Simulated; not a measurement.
# AlPt (Pm-3m): a soft mode frozen in, part 3 of 3

Wanted: the energy along a soft mode of AlPt (Pm-3m) and the structure at the end.

DFT PBEsol, scalar-relativistic, plane waves, PAW; PAW set soft_1.

So far. Step 5 (Energy along the mode, all amplitudes (two of the runs …): The lowest of the steps tried is at 0.14 Å, 0.29 meV/atom below the parent; the bottom of the well need not coincide with a step. Step 7 (The new phase in its own primitive cell): The largest force component left is 0.67 meV/Å and the pressure is 0.001 GPa, within the tolerances set. The cell now holds 14.29 Å³/atom. The relaxed cell has a, b, c = 8.955, 2.797, 4.564 Å (conventional setting).

**8. Modes of the new phase, k-mesh 4×12×8**

A relaxed structure may still be a saddle point, so its zone-centre modes are computed. No field response is asked, since the mesh shows no gap.

File input.yaml:

```yaml
crystal:
  lattice:
    - [8.9553576962, 0.0, 0.0]
    - [0.0, 2.7970796978, 0.0]
    - [0.0, 0.0, 4.5644198335]
  atoms:
    - { symbol: Al, position: [0.0, 0.0, 0.5] }
    - { symbol: Al, position: [0.25, 0.0, 0.925182334] }
    - { symbol: Al, position: [0.5, 0.0, 0.5] }
    - { symbol: Al, position: [0.75, 0.0, 0.074817666] }
    - { symbol: Pt, position: [0.0, 0.5, 0.0] }
    - { symbol: Pt, position: [0.25, 0.5, 0.4239024037] }
    - { symbol: Pt, position: [0.5, 0.5, 0.0] }
    - { symbol: Pt, position: [0.75, 0.5, 0.5760975963] }
kpoints:
  mp_grid: { grid: [4, 12, 8] }
hamiltonian:
  xc: pbesol
  pseudopotentials: { kind: paw, paw: { folder: soft_1 }, xc_functional: pbe }
scf:
  occupations: { method: methfessel_paxton, width: 0.2 }
output:
  eigenvalues: true
phonons:
  method: dfpt
```

Launch:

```console
$ dft run input.yaml --threads 4 --pin off --max-ram 10240MiB --backend cpu --events-out ev --progress --plain --runs-dir out
```

Numbers of over 12 decimals in the logs are rounded to 6 here.

The program printed:

```text
zone centre: on kpoints.mp_grid the ground state, and the responses unless they are solved on pairs of k-points, stand on 126 of the mesh's 384 k-points, reduced under 2 symmetry operations, with k and −k counted as one. Each operation leaves every solved displacement unchanged or reverses it
[...]
Crystal: 8 atoms, lattice volume = 114.333 Å³
Basis set: ecut = 420 eV, 2227 PW (Γ), exchange–correlation on 120×40×64 points (8 copies of the dense FFT grid, shifted against one another)
Bands: 51, of which v1, the nominal top of the filled ones, is band 42 counted from 1 (41 counted from 0)
Symmetry: 8 space group operations
k-points: 126 of 384 (irreducible under 2 space group operations, time reversal used)
[...]
SCF iter   1: F=—  HF=-51651.181558 eV  |F-HF|=—  |Δ(HF+E_count)|=         —  Δρ=1.07e-1  dr2=1.60e1  ethr=3.10e-3  ⟨swp⟩=7.9  Hψ=25467  notcnv=0
[...]
SCF iter  10: F=-51647.257193 eV  HF=-51647.257193 eV  |F-HF|=7.28e-12  |Δ(HF+E_count)|=  7.28e-11  S|Δr|=    0.00e0  Δρ=9.74e-8  dr2=9.66e-12  ethr=1.00e-12  ⟨swp⟩=10.3  Hψ=33292  notcnv=0
SCF 1 converged in 10 iterations: F = -51647.257193 eV  dr2 = 9.66e-12
[...]
DFPT response loops at Γ: preconditioner auto → Kerker (q_TF=auto, 2.592 Å⁻¹) (partly filled bands, converged f_vac=0.000); β = 1.00, the filter's whole step (`scf.mixing.beta` (0.50) is not read by the response loops under this deck's `scf.mixing.preconditioner`; to damp them name `kerker` or `kerker_dos`, under which they read `scf.mixing.beta`, and type it under 1.00, their step now; both keys bind the ground state too); Broyden in place of MSR1
SCF converged after 10 iterations
[...]
Free energy (F): -51647.257193 eV
[...]
Internal energy: -51647.258228 eV  (E = F + TS)
E sigma→0 (E₀):  -51647.257452 eV
Entropy (-TS):   0.001035 eV (0.129 meV/atom)
Fermi energy:    17.627906 eV
[...]
--- Band table (eV; the first three rows and the last of 126) ---
  k-point 0: bands = [... 38 lower, 15.1786, 15.2507, 15.3696, 16.5911, 17.1046, 18.0140, 18.8609, 19.1393, ... 5 higher]
  k-point 1: bands = [... 38 lower, 15.1630, 15.2512, 15.5181, 16.3921, 16.7259, 18.0354, 19.5101, 19.6663, ... 5 higher]
  k-point 2: bands = [... 38 lower, 15.1769, 15.2742, 15.4554, 15.8739, 16.7961, 18.5606, 19.4196, 19.7044, ... 5 higher]
  k-point 125: bands = [... 38 lower, 15.8111, 15.8111, 17.0508, 17.0508, 17.2429, 17.2429, 19.7240, 19.7240, ... 5 higher]
--- Phonons (Γ-DFPT): 12 representative perturbations + reference, on 126 of 384 k-points (Σ response iterations 40) ---
  k mesh reduced under 2 symmetry operations, with k and −k counted as one. Each operation leaves every solved displacement unchanged or reverses it
  ASR residual: 1.264e-4 → 0.000e0 eV/Å²; symmetrization residual: 1.410e-5 eV/Å²
  ASR residual per site (eV/Å²): 5.29e-5 4.54e-5 5.29e-5 4.54e-5 1.03e-4 1.26e-4 1.03e-4 1.26e-4
  Γ frequencies (cm⁻¹): 0.00 0.00 0.00 24.07 46.90 52.93 58.68 59.33 63.92 77.66 84.15 99.27 190.39 197.96 200.39 204.16 216.04 217.21 254.05 260.42 275.77 292.72 311.45 313.89
  non-analytic LO–TO correction: not included (Born effective charges unavailable; polar crystals: no LO–TO splitting at Γ)
```

Elapsed: 2.5 min, on 4 threads of Intel Xeon Platinum 8488C (Sapphire Rapids), shared host; peak memory 2.2 GiB.

This step gave:

```
sum-rule residual before enforcement                    : 1.26e-4 eV/Å²
point group                                             : mmm
highest optical mode at the zone centre (no LO-TO term) : 313.9 cm⁻¹
lowest optical zone-centre mode                         : 24.07 cm⁻¹
```

Patterns of degenerate modes are one choice out of their space. Modes at Γ, with each element's share of the kinetic energy:

| mode | frequency (cm⁻¹) | symmetry | Al % | Pt % |
| --- | --- | --- | --- | --- |
| 1 | 0.0 | acoustic | 12 | 88 |
| 2 | 0.0 | acoustic | 12 | 88 |
| 3 | 0.0 | acoustic | 12 | 88 |
| 4 | 24.1 | B3u | 8 | 92 |
| 5 | 46.9 | Ag | 10 | 90 |
| 6 | 52.9 | B1u | 7 | 93 |
| 7 | 58.7 | B3g | 2 | 98 |
| 8 | 59.3 | Au | 2 | 98 |
| 9 | 63.9 | B2u | 0 | 100 |
| 10 | 77.7 | B3u | 14 | 86 |
| 11 | 84.2 | B2g | 0 | 100 |
| 12 | 99.3 | B1u | 4 | 96 |
| 13 | 190.4 | B2u | 100 | 0 |
| 14 | 198.0 | B2u | 88 | 12 |
| 15 | 200.4 | Au | 98 | 2 |
| 16 | 204.2 | B3g | 98 | 2 |
| 17 | 216.0 | B1u | 88 | 12 |
| 18 | 217.2 | B3u | 87 | 13 |
| 19 | 254.1 | Ag | 90 | 10 |
| 20 | 260.4 | B3u | 87 | 13 |
| 21 | 275.8 | B1u | 90 | 10 |
| 22 | 292.7 | B3u | 91 | 9 |
| 23 | 311.4 | B2g | 100 | 0 |
| 24 | 313.9 | B1u | 99 | 1 |

Displacements in mode 4 (24.1 cm⁻¹), the largest set to 1:
```
Al1  0.34  0.00  0.78
Al2 -0.38  0.00  0.00
Al3  0.34  0.00 -0.78
Al4 -0.38  0.00  0.00
Pt5 -0.42  0.00  1.00
Pt6  0.42  0.00  0.00
Pt7 -0.42  0.00 -1.00
Pt8  0.42  0.00  0.00
```

Displacements in mode 13 (190.4 cm⁻¹), the largest set to 1:
```
Al1  0.00  1.00  0.00
Al2  0.00 -0.97  0.00
Al3  0.00  1.00  0.00
Al4  0.00 -0.97  0.00
Pt5  0.00  0.01  0.00
Pt6  0.00 -0.01  0.00
Pt7  0.00  0.01  0.00
Pt8  0.00 -0.01  0.00
```

Before it was imposed, the acoustic sum rule was missed by 1.3e-4 eV/Å². Small misses are needed for a sound result but don't prove that mesh and cutoff are converged. The lowest optical mode is real, 24.1 cm⁻¹.

**9. The phases reached**

The phases reached along the modes that were followed are set side by side.

Energies are those of the first relaxation, on the mesh of the frozen mode; space group, volume and gap are those of the last relaxation. Phases, by row:

| mode frozen in | space group | energy from parent (meV/atom) | volume (Å³/atom) | gap on mesh (eV) | lowest zone-centre optical mode (cm⁻¹) | largest shift (Å) |
| --- | --- | --- | --- | --- | --- | --- |
| parent | Pm-3m | 0 | 14.33 | 0 | – | – |
| q = (0, 0.25, 0.25), 26i cm⁻¹ | Pmma | -5.44 | 14.29 | 0 | 24.1 | 0.347 |

**10. Summary of results**

```
unstable mode of the parent                                                      : q = (0, 0.25, 0.25), 26i cm⁻¹
depth at the lowest point sampled                                                : 0.29 meV/atom
largest atomic shift at that point                                               : 0.14 Å
space group reached (within 0.01 Å)                                              : Pmma
energy gained over the parent (first relaxation, on the mesh of the frozen mode) : 5.44 meV/atom
volume per atom, phase reached                                                   : 14.3 Å³
lowest optical zone-centre mode, phase reached                                   : 24.1 cm⁻¹
highest optical mode at the zone centre (no LO-TO term), phase reached           : 314 cm⁻¹
```

What this shows: Along this mode the structure falls into Pmma, 5.44 meV/atom below the parent. At the parent's cell the well is 0.29 meV/atom deep on the steps tried, with its lowest point at a shift of 0.14 Å. Relaxing atoms and cell changes the gain by +5.15 meV/atom against the lowest step (energies at zero smearing). Most of the total comes from this relaxation. The new phase has no imaginary mode at the zone centre of its cell; other wavevectors were not checked. How so shallow a well moves with the k mesh was not tested. Each path keeps the symmetry of its pattern, so a lower phase may lie along a pattern not tried. With no gap, or one that is small against the smearing, the frequencies hang on the k mesh and the smearing, most of all near Kohn anomalies. The phonon runs are without spin polarisation, although the cell has an odd electron count. Spin-orbit coupling is left out, which can matter for the heavy elements here. The PAW files were made for PBE and serve the other functionals too.

[Logs are printed without paths, hosts, clocks, repeated set-up lines and the standing remarks that a program may print on its own settings, such as how far it seeks lower states.]

[Hosts, paths, dates, database ids (printed as entryN), source tags and the programs' standing remarks are cut or masked in the printed files.]
